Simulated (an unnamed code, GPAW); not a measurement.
AlN (P6_3mc):

```
CELL_PARAMETERS angstrom
3.11300 0.00000 0.00000
-1.55650 2.69594 0.00000
0.00000 0.00000 4.98100
ATOMIC_POSITIONS crystal
Al 0.66667 0.33333 0.50000
Al 0.33333 0.66667 0.00000
N 0.66667 0.33333 0.88000
N 0.33333 0.66667 0.38000
```

Q: How large are the leading components of χ(2) far below the gap, by density functional theory with LDA and PBE, without spin-orbit coupling?

A: By program:

```csv
component,"GPAW, LDA, without local fields, mesh 10×10×6 (pm/V)","unnamed code, PBE, with local fields (pm/V)"
xxz,0.8,0.1
yyz,-,0.1
zxx,0.4,-
zzz,8.3,8.1
```

Sizes are given without sign; a dash marks a component that a run didn't give. The space group P6_3mc has no centre of inversion. Far below the gap xxz and zxx should agree (Kleinman symmetry); where they don't, the sum isn't converged. The columns differ in physics, since local fields as a rule lower χ(2), and sums over mesh points converge slowly, so differences of tens of per cent are common.

Wall times in the study that this comes from, which may hold more runs than are used here (AlN, 4 atoms), on shared hosts:

| program | run | level | k-mesh | cutoff | hardware | wall time |
| --- | --- | --- | --- | --- | --- | --- |
| unnamed code | SCF and bands | PBE | 8×8×5 | 420 eV | 4 threads of Intel Xeon Platinum 8375C at 2.90GHz (Ice Lake) | 0.77 s |
| unnamed code | dielectric response | PBE | 8×8×5 | 420 eV | 4 threads of Intel Xeon Platinum 8375C at 2.90GHz (Ice Lake) | 74 s |

Each time is that of one step. Some steps read the files of earlier runs, which need not all be listed here.

[Logs are printed without paths, hosts, clocks, repeated set-up lines and the standing remarks that a program may print on its own settings, such as how far it seeks lower states.]
